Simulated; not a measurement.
# MgB2C2 (Pnnm): V_B, q = −1, part 2 of 3

Aim: the structure, spin and electronic states of V_B in MgB2C2 (Pnnm) with charge −1. The model is a cell of 80 host atoms with 1 B taken out.

Plane-wave PAW DFT, PBEsol; relaxation and single points of a defect supercell at fixed charge in a uniform background.

So far: Set-up; Relaxing the atoms, PBEsol.

**3. Levels and charges at this geometry**

Level of this step: plane-wave PAW DFT, PBEsol; single point of a charged defect supercell on the structure relaxed with PBEsol.

The relaxed structure is kept and the sampling changed to a 2×2×2 shifted mesh. This run also reports how far each state near the gap is spread, and the spin density at the nuclei.

The sampling is now a 2×2×2 shifted mesh.

File qm1_M2.point/input.yaml:

```yaml
crystal:
  checkpoint: "../qm1_M2.relax.run"
  host: checkpoint
total_charge: -1
basis:
  ecutwfc: 420
  xc_grid: 2
hamiltonian:
  xc: pbesol
kpoints:
  mp_grid: { grid: [2, 2, 2], shift: [0.5, 0.5, 0.5] }
magnetization:
  spin_polarized: true
  initial_magnetization: 2
  spin_locking: { lock_magnetization: hard }
scf:
  occupations: { method: fermi_dirac, width: 0.01 }
  max_iter: 60
output:
  forces: true
  eigenvalues: true
  charged_corrections:
    epsilon: [10.49, 6.47, 9.37]
    static_epsilon: [15.98, 10.31, 13.23]
    defect_position: [0.423087, 0.806538, 0.5]
  eigenstates: { localisation: true }
  populations: true
  efg: {}
  band_densities: [{ bands: [v1, v1] }, { bands: [c1, c1] }]
  write_density: true
  write_potential: true
  volumetric_format: npy
checkpoint:
  read: "../qm1_M2.relax.run"
  write: "../qm1_M2.point.run"
  compress: false
  write_wavefunctions: false
  write_every: 100000
```

Launch:

```bash
> dft run input.yaml --threads 4 --pin off --max-ram 6594MiB --backend cpu --events-out ev --progress --plain --runs-dir out
```

Numbers of over 12 decimals in the logs are rounded to 6 here.

The program printed:

```text
[...]
crystal.checkpoint: the structure is that of <dir>, a `relax` run, at its step 17: its result, under pbesol at a charge of -1 e; 79 atoms read, 0 with a starting moment; crystal.structure_sha256 for this input is
[...]
Crystal: 79 atoms, lattice volume = 732.606 Å³
Basis set: ecut = 420 eV, 14317 PW (Γ), exchange–correlation on 120×120×150 points (8 copies of the dense FFT grid, shifted against one another)
Bands: 271, of which v1, the nominal top of the filled ones, is band 191 counted from 1 (190 counted from 0)
Symmetry: 1 space group operations
[...]
k-points: 4 of 8 (time reversal used)
[...]
Starting moments: Σ|m| = 2 μB on 79 of 79 sites; this step starts from the density that it was given
[...]
SCF iter   8: F=-43217.652041 eV  HF=-43217.652041 eV  |F-HF|=5.38e-10  |Δ(HF+E_count)|=  1.89e-10  Δρ=8.29e-7 (↑8.29e-7 ↓8.15e-7)  dr2=2.38e-8  dr2_m=8.29e-10  M=2.000 μB ∫|m|=2.120 μB  ethr=2.62e-11  ⟨swp⟩=16.6  Hψ=16550  notcnv=0
SCF 1 converged in 8 iterations: F = -43217.652041 eV  dr2 = 2.38e-8
[...]
SCF converged after 8 iterations
Stability checked in part: among states of this total moment the steps that led to this state did not find it unstable. No probe was made; neither looks for a lower state of another moment (fixed_total_moment; see scf.lower_state_search)
Magnetization: 2.0000 μB (192.0000 up, 190.0000 down)
Absolute magnetization: 2.1221 μB (∫|ρ↑−ρ↓|, with the PAW one-centre terms)
[...]
Per-site moments (μB) at R_I (Å): [(0.0019238, 0.942629), (0.000589842, 0.943327), (0.00156807, 0.945880), [... 76 left out ...]
Free energy (F): -43217.652041 eV
[...]
Internal energy: -43217.652041 eV  (E = F + TS)
E sigma→0 (E₀):  -43217.652041 eV
Fermi energy:    8.439761 (↑ 8.851946, ↓ 8.096828) eV
[...]
--- Forces (eV/Å), atoms counted from 1 ---
  atom   1  Mg    -0.01230516     0.02864212    -0.02054204
  atom   2  Mg     0.02070660     0.03406947     0.01008926
  [... 19 atoms left out ...]
  atom  22  Mg    -0.01662414     0.10097061     0.00402489
  [... 4 atoms left out ...]
  atom  27  B     -0.03152252    -0.08586853    -0.04283296
  atom  28  B      0.01497755     0.05993465     0.06672185
  [... 5 atoms left out ...]
  atom  34  C     -0.07461841     0.18800522    -0.04617217
  [... 7 atoms left out ...]
  atom  42  Mg    -0.01513168     0.10229545    -0.00053882
  [... 1 atom left out ...]
  atom  44  Mg    -0.04238886    -0.10645722     0.00086521
  [... 2 atoms left out ...]
  atom  47  B     -0.02869087    -0.08723550     0.04274763
  atom  48  B      0.01626910     0.05991856    -0.06700523
  [... 4 atoms left out ...]
  atom  53  C     -0.07737535     0.18805611     0.04616665
  [... 4 atoms left out ...]
  atom  58  C     -0.03123546    -0.10511697    -0.00033040
  [... 21 atoms left out ...]
  max |Σ_I F_I| component: 4.19e-5 eV/Å
--- PAW observables at the nuclei: V_zz in 10²¹ V/m², potentials from the cell's mean, atoms counted from 1 ---
  [... 42 lines on atoms farther from the defect left out ...]
  atom  22  Mg V_zz =    +0.886862   η = 0.8036   by run symmetry: allowed
            electrostatic potential = -1102.027555 V   contact ρ = 7762.737107 e/Å³   contact ρ_s (e/Å³): all electrons +0.014610, valence +0.016280
  [... 8 lines on atoms farther from the defect left out ...]
  atom  27  B  V_zz =    +2.916391   η = 0.1580   by run symmetry: allowed
[...]
atom  28  B  V_zz =    +3.027390   η = 0.3048   by run symmetry: allowed
[...]
atom  34  C  V_zz =    -2.255214   η = 0.7402   by run symmetry: allowed
[...]
atom  42  Mg V_zz =    +0.887216   η = 0.7965   by run symmetry: allowed
[...]
atom  44  Mg V_zz =    +1.560989   η = 0.5303   by run symmetry: allowed
[...]
atom  47  B  V_zz =    +2.916487   η = 0.1574   by run symmetry: allowed
[...]
atom  48  B  V_zz =    +3.027619   η = 0.3049   by run symmetry: allowed
[...]
atom  53  C  V_zz =    -2.255919   η = 0.7402   by run symmetry: allowed
[...]
atom  58  C  V_zz =    +1.882007   η = 0.9082   by run symmetry: allowed
[...]
F Makov-Payne    = n/a  (the rows are of the electrons' constant alone; dft place-levels tells what screens the charge)
[...]
--- Band table (eV; the first three rows and the last of 8) ---
[...]
[... further k-points left out ...]
--- Löwdin populations: 79 sites ---
  site symbol       q [e]    m [muB]
     0     Mg      8.3119     0.0007
     1     Mg      8.3073     0.0001
  [... 19 atoms left out ...]
    21     Mg      8.3464     0.0000
  [... 4 atoms left out ...]
    26      B      3.1739     0.0048
    27      B      3.0869    -0.0083
  [... 5 atoms left out ...]
    33      C      4.8184     0.5160
  [... 7 atoms left out ...]
    41     Mg      8.3464     0.0000
  [... 1 atom left out ...]
    43     Mg      8.4424    -0.0104
  [... 2 atoms left out ...]
    46      B      3.1739     0.0048
    47      B      3.0868    -0.0083
  [... 4 atoms left out ...]
    52      C      4.8182     0.5160
  [... 4 atoms left out ...]
    57      C      4.8822     0.3606
  [... 21 atoms left out ...]
  spilling = 0.005320 (of n_electrons = 382.000000)
--- Band densities, each state counted as filled ---
  window                                       electrons  max residual (eV)  cut levels
  bands: [v1, v1]                    1.000000 + 1.000000             2.8e-4           0
  bands: [c1, c1]                    1.000000 + 1.000000             2.5e-4           0
```

Run time: 2.2 min. Hardware: 4 threads of Arm Neoverse V2, shared host; peak memory 4.1 GiB; 8.7 min of CPU time.

In the SCF lines HF is the Harris–Foulkes energy and dr2 the Hartree energy of the density residual, in eV; the loop may stop once dr2 is under the threshold and the program's other checks hold. Hψ counts applications of the Hamiltonian.

Under PBEsol at a 2×2×2 shifted mesh the largest force component on this structure is 0.31 eV/Å, so it isn't at rest in these settings.

States next to the filling edge at the first k-point, on the run's own zero (eigenstates.tsv). The participation number counts the atoms that a state is spread over, of 79; bands count from 0.

```tsv
spin	band	energy (eV)	occupation	participation	largest share on	share
down	184	7.102	1.00	37.1	C19	0.07
down	185	7.141	1.00	39.0	C77	0.06
down	186	7.314	1.00	37.4	C54	0.09
down	187	7.345	1.00	40.7	C35	0.07
down	188	7.465	1.00	37.3	C35	0.05
down	189	7.638	1.00	50.5	C35	0.04
down	190	8.555	0.00	14.7	C58	0.19
down	191	8.825	0.00	11.4	C34	0.19
down	192	9.397	0.00	50.5	B27	0.05
down	193	9.571	0.00	51.0	B70	0.05
down	194	9.669	0.00	43.4	B6	0.06
up	186	7.248	1.00	41.6	C57	0.07
up	187	7.306	1.00	34.8	C35	0.09
up	188	7.450	1.00	40.6	C54	0.05
up	189	7.473	1.00	41.9	C58	0.07
up	190	8.075	1.00	28.9	C58	0.11
up	191	8.187	1.00	13.9	C34	0.16
up	192	9.380	0.00	52.3	B27	0.04
up	193	9.531	0.00	49.2	B30	0.05
up	194	9.642	0.00	41.4	B11	0.07
up	195	9.715	0.00	57.5	B6	0.04
up	196	9.893	0.00	48.7	B12	0.05
```

Under PBEsol at the first k-point of a 2×2×2 shifted mesh, the highest filled state is spin up, spread over 14 of 79 atoms, and the lowest empty one, 0.37 eV above it, is spin down, spread over 15 of 79 atoms.

Valence electrons by atom (Löwdin), nearest atoms first, with the excess over far atoms of the same element, which can also hold differences between inequivalent host sites (the log counts sites from 0):

```tsv
atom	distance from the centre (Å)	electrons	excess
Mg44	1.18	8.442	0.132
C58	1.66	4.882	0.248
C53	1.81	4.818	0.184
C34	1.81	4.818	0.184
Mg42	2.29	8.346	0.036
Mg22	2.29	8.346	0.036
B47	2.68	3.174	0.015
B27	2.68	3.174	0.015
```

The largest moments in the atoms' spheres: C34 0.20, C53 0.20, C58 0.16, C73 0.04, C14 0.04, C40 0.03 μB.

Contact couplings A = (2/3) μ0 ge μB gN μN ρs / (2S h), for each element's most abundant magnetic isotope:

```tsv
atom	isotope	distance from the centre (Å)	contact spin density (e/Å³)	A (MHz)
C58	13C	1.66	0.375	31.2
C53	13C	1.81	0.350	29.2
C34	13C	1.81	0.350	29.2
C40	13C	4.21	0.188	15.7
C79	13C	4.21	0.188	15.7
C73	13C	4.26	0.154	12.8
C14	13C	4.26	0.154	12.8
C52	13C	4.07	0.101	8.4
C33	13C	4.07	0.101	8.4
C59	13C	3.17	0.0845	7.0
```

Spin density in the ab plane at fractional z = 0.500, through the centre, with atoms of Mg and B and C within 0.45 Å of it.

Ten even steps from '_' (0.00 e/Å³) to '@' (0.34 e/Å³), each cell a mean:
```
____________::@@@@==..__________________________
____________..==++--..__________________________
______________..::..____________________________
________________________________________________
________________________________________________
________________________________________________
________________________________________________
________________________________________________
________________________________________________
________________________________________________
________________________________________________
________________________________________________
________________________________________________
________________________________________________
________________________________________________
________________________________________________
________________________________________________
________________________________________________
________________________________________________
________________________________________________
________....____________________________________
________..--::__________________________________
________..++++..________________________________
__________..==**==::____________________________
```
Columns run along a (8.5 Å), rows up along b (8.5 Å). Atoms in or near the plane, at fractional coordinates: Mg at (0.98, 0.02), Mg at (0.35, 0.72), B at (0.93, 0.31), B at (0.07, 0.70), B at (0.57, 0.19), C at (0.22, 0.51), C at (0.71, 0.00), C at (0.28, 0.01), C at (0.80, 0.50).

Valence density in the ab plane at fractional z = 0.500, through the centre, with atoms of Mg and B and C within 0.45 Å of it. It is the smooth field of the valence electrons, not physical close to the nuclei.

Ten steps, logarithmic in the rise over the least value, from '_' (0 e/Å³) to '@' (25 e/Å³), each cell a mean:
```
##++..__..::--==--::....____..::--====--::..--##
--::____....::----::..________..::----::....__::
..________............__________....::::..______
....__________......__________________..______..
::::....____..----..________________________....
::::::....__--##%%**..________________________..
::::::::....::##@@%%==..______________________..
::::::::::....++%%%%==..______________________..
..::------::....--==::__________........________
....::--==--::..________________..::--::....____
__..::--====--::..______________::--==----....__
__....::======--..______________..--====--::....
____..::--====--::______________..::--====--::..
______....::--::..________________..::--==--::..
..________........__________________..::------::
..______________________..____________..::::::::
::..________________..........__________..::..::
::..________________....::::....________....::::
::..__________________..::::::....________..::::
....__________________....::::::..__________....
..____..........________..::----::..________....
::____..::----::..______....::----::....__..==++
##::__..::--==--::..______..::--====--....::##@@
@@++....::--====--::..____..::--======::..::##@@
```
Columns run along a (8.5 Å), rows up along b (8.5 Å). Atoms in or near the plane, at fractional coordinates: Mg at (0.98, 0.02), Mg at (0.35, 0.72), B at (0.93, 0.31), B at (0.07, 0.70), B at (0.57, 0.19), C at (0.22, 0.51), C at (0.71, 0.00), C at (0.28, 0.01), C at (0.80, 0.50).

Electrostatic potential energy in the ab plane at fractional z = 0.500, through the centre, with atoms of Mg and B and C within 0.45 Å of it. With pseudopotentials it is smooth inside the atoms' cores, unlike the true potential.

Values in eV, 13 rows by 16 columns, each cell a mean:
```
-32  -5   7   5 -21 -21   6   8   6   8   1 -31 -25   5   3 -20
  4   5   8   8   6   6  10  11   9   9  11   9   8  10  10   7
 -2   1   7   4 -11 -23  -2  10  12  12  12  12  12  12  11   7
-32 -45 -10   4 -19 -57 -44   1  11  12  12  12  13  12  11   5
 -6 -29 -15   5   3 -17 -24  -1   9  12  12  10  10  11  11   8
  7   6 -11 -33  -7   7   6   7  10  12  11  -1 -25  -6   9   8
  7   8  -3 -47 -38   4  11  11  12  12  12   1 -45 -45   0   8
  7   8  10   4  -1   8  12  12  12  13  13  12   3 -11  -6   4
  2  10  11  12  12  12  12  11   9  11  12  12  11  -3 -42 -35
 -3  10  12  12  13  13  12   5 -18 -18   5  11  11   6 -17 -32
  7  10  12  12  12  12  11   7 -24 -50 -16   8  11   9   6   4
 -2   8   9   1  -3   8  10   9   5  -6  -6   1   9   6  -6 -17
-44  -2   7 -17 -54 -24   7   7   7   7 -20 -49 -16   5 -16 -57
```
Columns run along a (8.5 Å; values clipped at the 3rd and 97th percentile), rows up along b (8.5 Å). Atoms in or near the plane, at fractional coordinates: Mg at (0.98, 0.02), Mg at (0.35, 0.72), B at (0.93, 0.31), B at (0.07, 0.70), B at (0.57, 0.19), C at (0.22, 0.51), C at (0.71, 0.00), C at (0.28, 0.01), C at (0.80, 0.50).

(Continued in part 3 of 3.)

[Logs are printed without paths, hosts, clocks, repeated set-up lines and the standing remarks that a program may print on its own settings, such as how far it seeks lower states.]

[Hosts, paths, dates, database ids (printed as entryN), source tags and the programs' standing remarks are cut or masked in the printed files.]

[A defect's name tells the site on which it was built; relaxed atoms can leave that site.]

[For some hosts the program warned that the k-mesh of the response run may be too coarse for force constants and the static dielectric constant; such warnings are not shown here.]
